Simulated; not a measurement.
# Calculated records

## How LiCl (Fm-3m) expands on warming

The structure is cubic, space group Fm-3m (No. 225). The conventional cell has a = 5.112 Å, b = 5.112 Å, c = 5.112 Å, α = 90.00°, β = 90.00°, γ = 90.00°. Nearest to Li lie 6 Cl at 2.56 Å. Nearest to Cl lie 6 Li at 2.56 Å. Farther neighbours and most contacts between anions are not listed.

```xyz
2
Lattice="0.0000 2.5562 2.5562 2.5562 0.0000 2.5562 2.5562 2.5562 0.0000" Properties=species:S:1:pos:R:3 pbc="T T T"
Li    0.0000    0.0000    0.0000
Cl    2.5562    2.5562    2.5562
```

```yaml
method: DFT r2SCAN, scalar-relativistic, plane waves, PAW
program: unnamed code
settings_of_one_run: cutoff 580 eV, 8×8×8 k-mesh, fixed occupations, highest temperature 800 K, menu sort level, 4×4×4 q-mesh
cost: 4 runs, 40 min in all on 4 threads of Arm Neoverse V2, shared host (the runs of this entry)
notes: The database entry behind the starting cell differs from later determinations by our own check (0.1 to 0.3 % short, probably kX units). The program’s warnings: thermal expansion settings. Between 298.15 and 450 K the bulk modulus falls by 65 % and the Grüneisen parameter grows; in this range the quasi-harmonic approximation, which lacks anharmonicity at fixed volume, tends to overshoot.
settings_of_these_figures: r2SCAN, 580 eV, k 8×8×8, q 4×4×4
volume_expansion_coefficient_at_298_k: 199.8 1e-6/K
c_p_at_298_k: 26.65 J/mol-atom/K
entropy_at_298_k: 31.98 J/mol-atom/K
isothermal_bulk_modulus_at_298_k: 26.04 GPa
grueneisen_parameter_at_298_k: 2.372
volume_at_298_k: 17.67 Å³/atom
principal_linear_expansion_coefficients_at_298_k: 66.62, 66.62, 66.62 1e-6/K
```

Near room temperature LiCl expands by 200 × 10⁻⁶/K in volume by r2SCAN, with C_P = 26.7 J/(mol K) per mole of atoms and B_T = 26.0 GPa. At some temperatures (first at 50 K) the program's own estimate of the fit error is large against the linear coefficients, so those rows are unreliable.

[Logs are printed without paths, hosts, clocks, repeated set-up lines and the standing remarks that a program may print on its own settings, such as how far it seeks lower states.]

[Hosts, paths, dates, database ids (printed as entryN), source tags and the programs' standing remarks are cut or masked in the printed files.]

[A step with changed settings may run another functional than the one named; its input shows which.]
